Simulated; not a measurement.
# Collinear magnetic orders of GdAl2Ge2

Wanted: the moments of GdAl2Ge2 and the energy of each order that was tried.

Program: an electronic-structure code. Level of theory: PBEsol with U = 6 eV on Gd f; plane-wave spin-polarised DFT, collinear, default PAW files, self-consistent single point. Results are calculated unless marked as measured.

In doubt: couplings from runs with rigid moments are approximate, which bears on exchange couplings and what follows from them.

## (1) Starting point

Symmetry: C2/m, No. 12, monoclinic system. Conventional cell: a = 7.293 Å, b = 4.268 Å, c = 6.736 Å, α = 90.00°, β = 90.22°, γ = 90.00°. Nearest to Gd lie 6 Ge at 3.01 to 3.02 Å. Nearest to Al lie 4 Ge at 2.53 to 2.56 Å. Nearest to Ge lie 4 Al at 2.53 to 2.56 Å and 3 Gd at 3.01 to 3.02 Å. Farther neighbours are not listed.

## (2) Order 1, typed as ferro +

A self-consistent run from these starting moments shows which magnetic state they lead to.

All moments start parallel, the simplest order.

The input, input.yaml:

```yaml
crystal:
  lattice:
    - [3.6466220802, -2.1341314476, 0.0]
    - [3.6466220802, 2.1341314476, 0.0]
    - [-0.0260516523, 0.0, 6.7363629076]
  atoms:
    - { symbol: Gd, position: [0.0, 0.0, 0.5], spin: 7.0 }
    - { symbol: Al, position: [0.33201399, 0.33201399, 0.85824804] }
    - { symbol: Al, position: [0.66798601, 0.66798601, 0.14175196] }
    - { symbol: Ge, position: [0.33265577, 0.33265577, 0.23800659] }
    - { symbol: Ge, position: [0.66734423, 0.66734423, 0.76199341] }
magnetization:
  spin_polarized: true
kpoints:
  mp_grid: { grid: [12, 12, 6] }
hamiltonian:
  xc: pbesol
  hubbard:
    sites: [{ species: Gd, l: f, u_eff: 6.0 }]
    projectors: ortho-atomic
scf:
  occupations: { method: fermi_dirac, width: 0.1 }
  lower_state_search: "off"
checkpoint:
  write: ground.run
  compress: false
  write_wavefunctions: false
  write_every: 100000
```

Command:

```console
> dft run input.yaml --threads 4 --pin off --max-ram 8192MiB --backend cpu --events-out ev --progress --plain --runs-dir out
```

Numbers of over 12 decimals in the logs are rounded to 6 here.

What it wrote:

```text
Engine: dft, aarch64-unknown-linux-gnu
Pseudopotentials: kind: paw
Pseudopotential: Gd, paw, valence charge 18, recommended cutoff 420 eV (normal), Gd.paw
Pseudopotential: Al, paw, valence charge 3, recommended cutoff 420 eV (normal), Al.paw
Pseudopotential: Ge, paw, valence charge 14, recommended cutoff 420 eV (normal), Ge.paw
Functional definition: PBEsol
  exchange = pbesol_x
  correlation = pbesol_c
Crystal: 5 atoms, lattice volume = 104.850 Å³
Basis set: ecut = 420 eV, 2031 PW (Γ)
Bands: 36, of which v1, the nominal top of the filled ones, is band 26 counted from 1 (25 counted from 0)
Symmetry: 4 space group operations
Space group: C2/m (ITA 12), of the structure as read, at distance tolerance 4.7e-5 Å
Magnetic group: BNS 12.58 (UNI 65), of the structure as read, at distance tolerance 4.7e-5 Å
k-points: 242 of 864
Non-local potential: Gd, projectors of the file, l = 0: 3, l = 1: 2, l = 2: 2, l = 3: 3
Non-local potential: Al, projectors of the file, l = 0: 2, l = 1: 2, l = 2: 1
Non-local potential: Ge, projectors of the file, l = 0: 2, l = 1: 2, l = 2: 3, l = 3: 1
PAW form: soft (Blöchl's): semilocal exchange-correlation on the pseudo side does not see the compensation charge
PAW frozen core: Gd, regenerated for the run's functional, and the local potential with it (the file was generated under x = pbe(κ = 0.804, μ = 0.219515), c = pbe(β = 0.066725))
PAW frozen core: Al, regenerated for the run's functional, and the local potential with it (the file was generated under x = pbe(κ = 0.804, μ = 0.219515), c = pbe(β = 0.066725))
PAW frozen core: Ge, regenerated for the run's functional, and the local potential with it (the file was generated under x = pbe(κ = 0.804, μ = 0.219515), c = pbe(β = 0.066725))
PAW one-centre angular grid: Gd, 590 points (default); XC on 64 Gauss nodes
PAW one-centre angular grid: Al, 110 points (default); XC on 64 Gauss nodes
PAW one-centre angular grid: Ge, 590 points (default); XC on 64 Gauss nodes
Initial density: superposition of atomic densities (chi_scale 0.1, normalization cell, long waves kept (reshape's long-wave potential 0.04 eV rms))
Starting moments: Σ|m| = 7 μB on 1 of 5 sites
Initial wavefunctions: pseudopotential atomic-orbital guess
Functional: x = pbesol(κ = 0.804, μ = 0.123457), c = pbesol(β = 0.046)
SCF iter   1: F=—  HF=-18783.922483 eV  |F-HF|=—  |Δ(HF+E_count)|=         —  Δρ=1.67e-1 (↑1.36e-1 ↓1.67e-1)  dr2=3.13e0  dr2_m=2.17e1  M=7.578 μB ∫|m|=7.868 μB  β_m=1.00  ethr=3.10e-3  ⟨swp⟩=6.3  Hψ=71374  notcnv=0
preconditioner: auto → Kerker (q_TF=auto, 2.427 Å⁻¹)  [metal: Δε(μ)=0.004 eV  Ē_g=16.585 eV  σ=0.100 eV  W_gap=0.01  n_scr=22 (ndim 8)  ℏωp=25.6 eV  f_vac=0.000  D(μ)=1.43/eV (n_scr^D=2)]
spin=Collinear: Kerker preconditioning applied to the charge; magnetization (m = ρ↑ − ρ↓) channel mixes plain (no charge-response kernel on spin).
SCF iter   2: F=—  HF=-18779.955305 eV  |F-HF|=—  |Δ(HF+E_count)|=    3.97e0  Δρ=2.42e-2 (↑1.32e-2 ↓2.42e-2)  dr2=1.86e0  dr2_m=1.12e-1  M=7.351 μB ∫|m|=7.639 μB  β_m=0.30  ethr=3.10e-3  ⟨swp⟩=2.2  Hψ=38940  notcnv=0  defer=40
SCF iter   3: F=—  HF=-18783.411920 eV  |F-HF|=—  |Δ(HF+E_count)|=    3.46e0  Δρ=1.47e-2 (↑1.47e-2 ↓1.06e-2)  dr2=2.14e-1  dr2_m=1.34e-1  M=7.280 μB ∫|m|=7.545 μB  β_m=0.30  ethr=3.10e-3  ⟨swp⟩=2.4  Hψ=33491  notcnv=0  defer=40
SCF iter   4: F=—  HF=-18784.831129 eV  |F-HF|=—  |Δ(HF+E_count)|=    1.42e0  Δρ=9.66e-3 (↑9.66e-3 ↓6.84e-3)  dr2=2.31e-2  dr2_m=6.16e-2  M=7.246 μB ∫|m|=7.497 μB  β_m=0.30  ethr=4.11e-4  ⟨swp⟩=3.3  Hψ=39067  notcnv=0  defer=32
SCF iter   5: F=—  HF=-18785.501398 eV  |F-HF|=—  |Δ(HF+E_count)|=   6.70e-1  Δρ=6.87e-3 (↑6.87e-3 ↓4.34e-3)  dr2=1.21e-2  dr2_m=2.85e-2  M=7.236 μB ∫|m|=7.474 μB  β_m=0.30  ethr=4.44e-5  ⟨swp⟩=2.0  Hψ=33344  notcnv=0  defer=20
SCF iter   6: F=—  HF=-18785.830590 eV  |F-HF|=—  |Δ(HF+E_count)|=   3.29e-1  Δρ=3.64e-3 (↑3.61e-3 ↓3.64e-3)  dr2=2.72e-3  dr2_m=1.22e-2  M=7.228 μB ∫|m|=7.458 μB  β_m=0.30  ethr=2.33e-5  ⟨swp⟩=2.0  Hψ=32513  notcnv=0  defer=19
SCF iter   7: F=—  HF=-18785.993665 eV  |F-HF|=—  |Δ(HF+E_count)|=   1.63e-1  Δρ=2.68e-3 (↑2.68e-3 ↓2.45e-3)  dr2=1.32e-3  dr2_m=6.14e-3  M=7.220 μB ∫|m|=7.442 μB  β_m=0.30  ethr=5.22e-6  ⟨swp⟩=2.0  Hψ=30300  notcnv=0  defer=14
SCF iter   8: F=—  HF=-18786.075312 eV  |F-HF|=—  |Δ(HF+E_count)|=   8.16e-2  Δρ=1.85e-3 (↑1.41e-3 ↓1.85e-3)  dr2=2.60e-4  dr2_m=2.52e-3  M=7.213 μB ∫|m|=7.427 μB  β_m=0.30  ethr=2.54e-6  ⟨swp⟩=2.0  Hψ=33013  notcnv=0  defer=14
SCF iter   9: F=—  HF=-18786.115761 eV  |F-HF|=—  |Δ(HF+E_count)|=   4.04e-2  Δρ=1.24e-3 (↑1.01e-3 ↓1.24e-3)  dr2=1.09e-4  dr2_m=1.20e-3  M=7.208 μB ∫|m|=7.418 μB  β_m=0.30  ethr=5.01e-7  ⟨swp⟩=2.0  Hψ=33452  notcnv=0  defer=14
SCF iter  10: F=—  HF=-18786.136122 eV  |F-HF|=—  |Δ(HF+E_count)|=   2.04e-2  Δρ=8.55e-4 (↑7.48e-4 ↓8.55e-4)  dr2=2.00e-5  dr2_m=6.13e-4  M=7.205 μB ∫|m|=7.411 μB  β_m=0.30  ethr=2.09e-7  ⟨swp⟩=2.0  Hψ=32840  notcnv=0  defer=14
SCF iter  11: F=—  HF=-18786.146164 eV  |F-HF|=—  |Δ(HF+E_count)|=   1.00e-2  Δρ=5.84e-4 (↑5.66e-4 ↓5.84e-4)  dr2=1.30e-6  dr2_m=3.17e-4  M=7.202 μB ∫|m|=7.405 μB  β_m=0.30  ethr=3.85e-8  ⟨swp⟩=2.1  Hψ=30455  notcnv=0  defer=14
SCF iter  12: F=—  HF=-18786.151231 eV  |F-HF|=—  |Δ(HF+E_count)|=   5.07e-3  Δρ=4.16e-4 (↑4.16e-4 ↓4.11e-4)  dr2=7.72e-7  dr2_m=1.64e-4  M=7.200 μB ∫|m|=7.400 μB  β_m=0.30  ethr=2.51e-9  ⟨swp⟩=3.0  Hψ=37937  notcnv=0  defer=14
Mixer restart at iter 12: flushing history
spin-set hold released at iteration 12 (site moments contracting): the magnetisation degrees of freedom join the quasi-Newton model from the next iteration; the mixer history was flushed
SCF iter  13: F=—  HF=-18786.153781 eV  |F-HF|=—  |Δ(HF+E_count)|=   2.55e-3  Δρ=3.05e-4 (↑3.05e-4 ↓2.96e-4)  dr2=1.21e-6  dr2_m=8.65e-5  M=7.199 μB ∫|m|=7.396 μB  β_m=0.65  ethr=1.49e-9  ⟨swp⟩=3.0  Hψ=37691  notcnv=0  defer=14
SCF iter  14: F=—  HF=-18786.156374 eV  |F-HF|=—  |Δ(HF+E_count)|=   2.59e-3  Δρ=8.55e-5 (↑8.55e-5 ↓4.54e-5)  dr2=5.26e-6  dr2_m=3.93e-6  M=7.194 μB ∫|m|=7.385 μB  β_m=0.72  ethr=1.49e-9  ⟨swp⟩=3.4  Hψ=46144  notcnv=0  defer=14
SCF iter  15: F=—  HF=-18786.156378 eV  |F-HF|=—  |Δ(HF+E_count)|=   3.70e-6  Δρ=2.42e-5 (↑2.42e-5 ↓2.35e-5)  dr2=3.58e-7  dr2_m=5.04e-7  M=7.193 μB ∫|m|=7.384 μB  β_m=0.79  ethr=1.49e-9  ⟨swp⟩=2.5  Hψ=30958  notcnv=0  defer=14
SCF iter  16: F=—  HF=-18786.156379 eV  |F-HF|=—  |Δ(HF+E_count)|=   1.36e-6  Δρ=1.67e-5 (↑1.67e-5 ↓8.77e-6)  dr2=4.76e-7  dr2_m=1.11e-7  M=7.193 μB ∫|m|=7.383 μB  β_m=0.71  ethr=6.88e-10  ⟨swp⟩=2.0  Hψ=30511  notcnv=0  defer=14
SCF iter  17: F=—  HF=-18786.156379 eV  |F-HF|=—  |Δ(HF+E_count)|=   7.78e-8  Δρ=7.02e-6 (↑7.02e-6 ↓4.27e-6)  dr2=9.09e-8  dr2_m=2.31e-8  M=7.192 μB ∫|m|=7.382 μB  β_m=0.85  ethr=1.92e-10  ⟨swp⟩=1.0  Hψ=49514  notcnv=0
SCF iter  18: F=-18786.156379 eV  HF=-18786.156379 eV  |F-HF|=4.64e-9  |Δ(HF+E_count)|=   3.06e-8  Δρ=1.41e-6 (↑1.41e-6 ↓1.00e-6)  dr2=5.10e-9  dr2_m=9.44e-10  M=7.192 μB ∫|m|=7.382 μB  ethr=1.75e-10  ⟨swp⟩=3.0  Hψ=36523  notcnv=0
SCF 1 converged in 18 iterations: F = -18786.156379 eV  dr2 = 5.10e-9
  greatest PAW one-centre occupation: 0.998 electrons in one spin orbital (limit 2), on the Ge atom at site 4 (counted from 0), in its partial waves of l = 2
SCF converged after 18 iterations
Magnetization: 7.1923 μB (29.5962 up, 22.4038 down)
Absolute magnetization: 7.3824 μB (∫|ρ↑−ρ↓|, with the PAW one-centre terms)
Spin contamination: 0.0393 ħ² per cell (⟨S²⟩ above its minimum at these occupations)
Per-site moments (μB) at R_I (Å): [(7.102292, 1.239844), (-0.00715886, 1.044471), (-0.00715886, 1.044471), (-0.021156, 1.044471), (-0.021156, 1.044471)]
Free energy (F): -18786.156379 eV
Harris-Foulkes:  -18786.156379 eV  (|F-HF|=4.64e-9)
Internal energy: -18786.109177 eV  (E = F + TS)
E sigma→0 (E₀):  -18786.132778 eV
Entropy (-TS):   -0.047202 eV (-9.440 meV/atom)
Fermi energy:    10.365586 eV
--- Per-component energies (eV) ---
  E_band       = -313.832909
  E_kinetic    = 676.122699
  E_local      = -7542.388069  (includes V_loc(G=0)·N_el)
  E_nonlocal   = 1148.588897
  E_hartree    = 3302.911832
  E_xc         = -462.863768
  E_vxc        = -443.479248  (∫ρ·V_xc dr)
  E_hubbard    = 0.096819  (on-site DFT+U / exact-exchange correction)
  E_vhub       = -20.861760  (the Hubbard potential's part of the band-sum identity)
  E_paw        = -11212.626100  (= ΣΔE_a)
  E_vpaw       = -737.642623  (= ΣTr[D̂ρ^β])
  E_aug_tail   = 0.000578  (compensation charges beyond the density's cutoff)
  E_ewald      = -4698.487387
  E_core_change = 2.535321  (= ΣΔE_core)
  E_smearing   = -0.047202  (= −TS)
  E_closure    = -0.000000  (closes the sum)
  Σ components = -18786.156379   (vs F -18786.156379, Δ=0.00e0)
Occupation matrices written to <dir>
```

Elapsed: 39 s, on 4 threads of Arm Neoverse V2, shared host; peak memory 1.6 GiB; 2.5 min of CPU time.

In the SCF lines HF is the Harris–Foulkes energy and dr2 the Hartree energy of the density residual, in eV; the loop may stop once dr2 is under the threshold and the program's other checks hold. Hψ counts applications of the Hamiltonian.

Site moment by atom:

| atom | site moment (μB) |
| --- | --- |
| Gd1 | 7.10 |
| Al2 | -0.01 |
| Al3 | -0.01 |
| Ge4 | -0.02 |
| Ge5 | -0.02 |

The run ends ferromagnetic, with moments up to 7.10 μB.

## (3) Run 2 (antiferro q=(1/2,1/2,0) +−)

Wavevectors q are in fractions of the reciprocal vectors of the first cell as typed.

Opposed moments come next; the k mesh has the same density, so that energies compare.

The cell is doubled to 10 atoms to hold this order.

input.yaml, the sections that differ from step 2:

```yaml
crystal:
  lattice:
    - [7.2932441604, -4.2682628952, 0.0]
    - [7.2932441604, 0.0, 0.0]
    - [-0.0260516523, 0.0, 6.7363629076]
  atoms:
    - { symbol: Gd, position: [0.0, 0.0, 0.5], spin: 7.0 }
    - { symbol: Gd, position: [0.5, 0.0, 0.5], spin: -7.0 }
    - { symbol: Al, position: [0.0, 0.33201399, 0.85824804] }
    - { symbol: Al, position: [0.5, 0.33201399, 0.85824804] }
    - { symbol: Al, position: [0.0, 0.66798601, 0.14175196] }
    - { symbol: Al, position: [0.5, 0.66798601, 0.14175196] }
    - { symbol: Ge, position: [0.0, 0.33265577, 0.23800659] }
    - { symbol: Ge, position: [0.5, 0.33265577, 0.23800659] }
    - { symbol: Ge, position: [0.0, 0.66734423, 0.76199341] }
    - { symbol: Ge, position: [0.5, 0.66734423, 0.76199341] }
kpoints:
  mp_grid: { grid: [6, 12, 6] }
# magnetization, hamiltonian, scf, checkpoint: as in step 2
```

What it wrote:

```text
[...]
Crystal: 10 atoms, lattice volume = 209.699 Å³
Basis set: ecut = 420 eV, 4099 PW (Γ)
Bands: 71, of which v1, the nominal top of the filled ones, is band 52 counted from 1 (51 counted from 0)
[... 1 set-up line left out ...]
[...]
k-points: 134 of 432
[...]
Starting moments: Σ|m| = 14 μB on 2 of 10 sites
Starting magnetic order: antiferromagnet; a translation exchanges its spin sublattices: spin-degenerate at every k-point
[...]
SCF iter   1: F=—  HF=-37567.911453 eV  |F-HF|=—  |Δ(HF+E_count)|=         —  Δρ=1.52e-1 (↑1.52e-1 ↓1.52e-1)  dr2=6.23e0  dr2_m=4.35e1  M=0.000 μB ∫|m|=15.580 μB  β_m=1.00  ethr=3.10e-3  ⟨swp⟩=6.7  Hψ=37286  notcnv=0  defer=6
[...]
SCF iter  18: F=-37572.309772 eV  HF=-37572.309772 eV  |F-HF|=7.58e-9  |Δ(HF+E_count)|=   7.16e-8  Δρ=1.24e-6 (↑1.24e-6 ↓1.24e-6)  dr2=8.34e-9  dr2_m=2.01e-9  M=0.000 μB ∫|m|=14.681 μB  ethr=9.62e-11  ⟨swp⟩=3.0  Hψ=20620  notcnv=0
SCF 1 converged in 18 iterations: F = -37572.309772 eV  dr2 = 8.34e-9
[...]
SCF converged after 18 iterations
Magnetization: 0.0000 μB (52.0000 up, 52.0000 down)
Absolute magnetization: 14.6835 μB (∫|ρ↑−ρ↓|, with the PAW one-centre terms)
[...]
Per-site moments (μB) at R_I (Å): [(7.099688, 1.239844), (-7.099688, 1.239844), (0.000830545, 1.044471), (-0.000830545, 1.044471), (0.000830545, 1.044471), (-0.000830545, 1.044471), (0.000812083, 1.044471), (-0.000812083, 1.044471), (0.000812083, 1.044471), (-0.000812083, 1.044471)]
Free energy (F): -37572.309772 eV
[...]
Internal energy: -37572.213501 eV  (E = F + TS)
E sigma→0 (E₀):  -37572.261636 eV
Entropy (-TS):   -0.096271 eV (-9.627 meV/atom)
Fermi energy:    10.373822 eV
[...]
Occupation matrices written to <dir>
```

Wall time 52 s (4 threads); peak memory 3.1 GiB; 3.4 min of CPU time.

Site moment by atom:

| atom | site moment (μB) |
| --- | --- |
| Gd1 | 7.10 |
| Gd2 | -7.10 |
| Al3 | 0.00 |
| Al4 | 0.00 |
| Al5 | 0.00 |
| Al6 | 0.00 |
| Ge7 | 0.00 |
| Ge8 | 0.00 |
| Ge9 | 0.00 |
| Ge10 | 0.00 |

The run ends antiferromagnetic, with moments up to 7.10 μB, 0.299 meV an atom above the first run in free energy.

## (4) Start 3: antiferro q=(0,1/2,0) +−

The density is converged from the given moments; the state reached depends on that start.

This order needs a doubled cell of 10 atoms.

This run holds the same structure in another cell (a 8.450 → 4.225 Å, b 7.293 → 8.450 Å, γ 30.3 → 60.7°).

input.yaml, the sections that differ from step 3:

```yaml
crystal:
  lattice:
    - [3.6466220802, -2.1341314476, 0.0]
    - [7.2932441604, 4.2682628952, 0.0]
    - [-0.0260516523, 0.0, 6.7363629076]
  atoms:
    - { symbol: Gd, position: [0.0, 0.0, 0.5], spin: 7.0 }
    - { symbol: Gd, position: [0.0, 0.5, 0.5], spin: -7.0 }
    - { symbol: Al, position: [0.33201399, 0.166006995, 0.85824804] }
    - { symbol: Al, position: [0.33201399, 0.666006995, 0.85824804] }
    - { symbol: Al, position: [0.66798601, 0.333993005, 0.14175196] }
    - { symbol: Al, position: [0.66798601, 0.833993005, 0.14175196] }
    - { symbol: Ge, position: [0.33265577, 0.166327885, 0.23800659] }
    - { symbol: Ge, position: [0.33265577, 0.666327885, 0.23800659] }
    - { symbol: Ge, position: [0.66734423, 0.333672115, 0.76199341] }
    - { symbol: Ge, position: [0.66734423, 0.833672115, 0.76199341] }
kpoints:
  mp_grid: { grid: [12, 6, 6] }
# magnetization, hamiltonian, scf, checkpoint: as in step 3
```

What it wrote:

```text
[...]
Crystal: 10 atoms, lattice volume = 209.699 Å³
Basis set: ecut = 420 eV, 4077 PW (Γ)
Bands: 71, of which v1, the nominal top of the filled ones, is band 52 counted from 1 (51 counted from 0)
Symmetry: 2 space group operations
[...]
k-points: 220 of 432
[...]
Starting moments: Σ|m| = 14 μB on 2 of 10 sites
[...]
Free energy (F): -37572.311172 eV
[...]
Internal energy: -37572.215443 eV  (E = F + TS)
E sigma→0 (E₀):  -37572.263308 eV
Entropy (-TS):   -0.095729 eV (-9.573 meV/atom)
Fermi energy:    10.373074 eV
[...]
Occupation matrices written to <dir>
[key lines of the parts left out:]
SCF converged after 18 iterations
Magnetization: 0.0000 μB (52.0000 up, 52.0000 down)
```

The job ended after 83 s (4 threads; peak memory 4.6 GiB).

Site moment by atom:

| atom | site moment (μB) |
| --- | --- |
| Gd1 | 7.10 |
| Gd2 | -7.10 |
| Al3 | 0.00 |
| Al4 | 0.00 |
| Al5 | 0.00 |
| Al6 | 0.00 |
| Ge7 | 0.00 |
| Ge8 | 0.00 |
| Ge9 | 0.00 |
| Ge10 | 0.00 |

The run ends antiferromagnetic, with moments up to 7.10 μB, 0.159 meV an atom above the first run in free energy.

## (5) Ranking

Lowest of the starts tried; no proof of the ground state. Ranking, by row:

| typed order | final state | order kept | energy over the lowest (meV an atom) | energy (meV a magnetic atom) | largest moment (μB) | net moment (μB a cell) | atoms |
| --- | --- | --- | --- | --- | --- | --- | --- |
| ferro + | ferromagnetic | yes | 0 | 0 | 7.102 | 7.192 | 5 |
| antiferro q=(0,1/2,0) +- | antiferromagnetic | yes | 0.159 | 0.793 | 7.102 | 0 | 10 |
| antiferro q=(1/2,1/2,0) +- | antiferromagnetic | yes | 0.299 | 1.494 | 7.1 | 0 | 10 |

## (6) Do the couplings give these energies?

Couplings from a run on the lowest state (rigid moments), for some of the shells:

| pair | distance (Å) | mean J (meV) | range within the shell (meV) |
| --- | --- | --- | --- |
| Gd–Gd | 4.23 | 0.110 | 0 |
| Gd–Gd | 4.27 | 0.0148 | 0 |
| Gd–Gd | 6.74 | 0.194 | 0 |
| Gd–Gd | 7.29 | -0.104 | 0 |
| Gd–Gd | 7.37 | -0.0110 | 0 |
| Gd–Gd | 7.94 | 0.0794 | 0 |
| Gd–Gd | 7.96 | 0.0888 | 0 |
| Gd–Gd | 7.97 | 0.0882 | 0 |
| Gd–Gd | 8.45 | -0.0900 | 0 |
| Gd–Gd | 8.54 | -0.0848 | 0 |
| Gd–Gd | 9.91 | -0.0266 | 0 |
| Gd–Gd | 9.95 | -0.115 | 0 |
| Gd–Gd | 9.97 | -0.107 | 0 |
| Gd–Gd | 9.99 | -0.0275 | 0 |
| Gd–Gd | 10.79 | -0.0206 | 0 |
| Gd–Gd | 10.82 | -0.0243 | 0 |
| Gd–Gd | 10.87 | -0.0230 | 0 |
| Gd–Gd | 11.15 | 0.036 | 0 |

With E = −Σ J e·e over ordered pairs, summed pair by pair out to 11.23 Å, the orders cost (meV a magnetic atom):

| typed order | self-consistent | from the couplings |
| --- | --- | --- |
| ferro + | 0.0 | 0.0 |
| antiferro q=(0,1/2,0) +- | 0.8 | 0.8 |
| antiferro q=(1/2,1/2,0) +- | 1.5 | 1.4 |

## (7) Outcome

* lowest state found: ferromagnetic (typed ferro +)
* largest site moment in that state: 7.10 μB
* net moment a cell in that state: 7.19 μB
* next state: antiferromagnetic, 0.793 meV a magnetic atom higher

In words: Of the runs that finished, the ferromagnetic state from the start «ferro +» lies lowest, with moments up to 7.10 μB, 0.79 meV a magnetic atom below the next, an antiferromagnetic state. The two lowest states lie so close that the mesh, the functional or spin–orbit coupling could swap them. The moments on Gd change by no more than 1 % between the orders, so they keep their size. A coupling run on the lowest state with moments reads a negative rotation (-1.2 meV a cell at q = (0.25, 0.25, 0.00) of its cell, a point of a coarse mesh), so another order, collinear or not, may lie lower; for orders in the ranking the self-consistent energies outweigh this reading. The couplings rank the orders as the self-consistent runs do; the largest miss is 0.141 meV, on an order at 1.49 meV. These are free energies at a smearing of 0.1 eV.

What this leaves open: Only free energies at a smearing of 0.1 eV are compared; with states at the Fermi level the differences shift at zero width. Only the starts of this study were tried, which is no proof of the ground state: further patterns and wavevectors are not in the ranking. The cell is a computed entry of a database, at its computed volume; whether it is the phase that this substance takes at low temperature was not checked, so the results belong to this structure alone. The program's own search for lower states was off in the run that this rests on. The 4f shell is half filled, so it carries no orbital moment to first order.

[Logs and program files are shortened in this print: banners, set-up blocks, solver, clock and traceback lines can be left out without a mark of their own.]

[Logs are printed without paths, hosts, clocks, repeated set-up lines and the standing remarks that a program may print on its own settings, such as how far it seeks lower states.]

[Hosts, paths, dates, database ids (printed as entryN), source tags and the programs' standing remarks are cut or masked in the printed files.]

[Where a cell is said to come from a database of computed structures, the database is the Materials Project.]
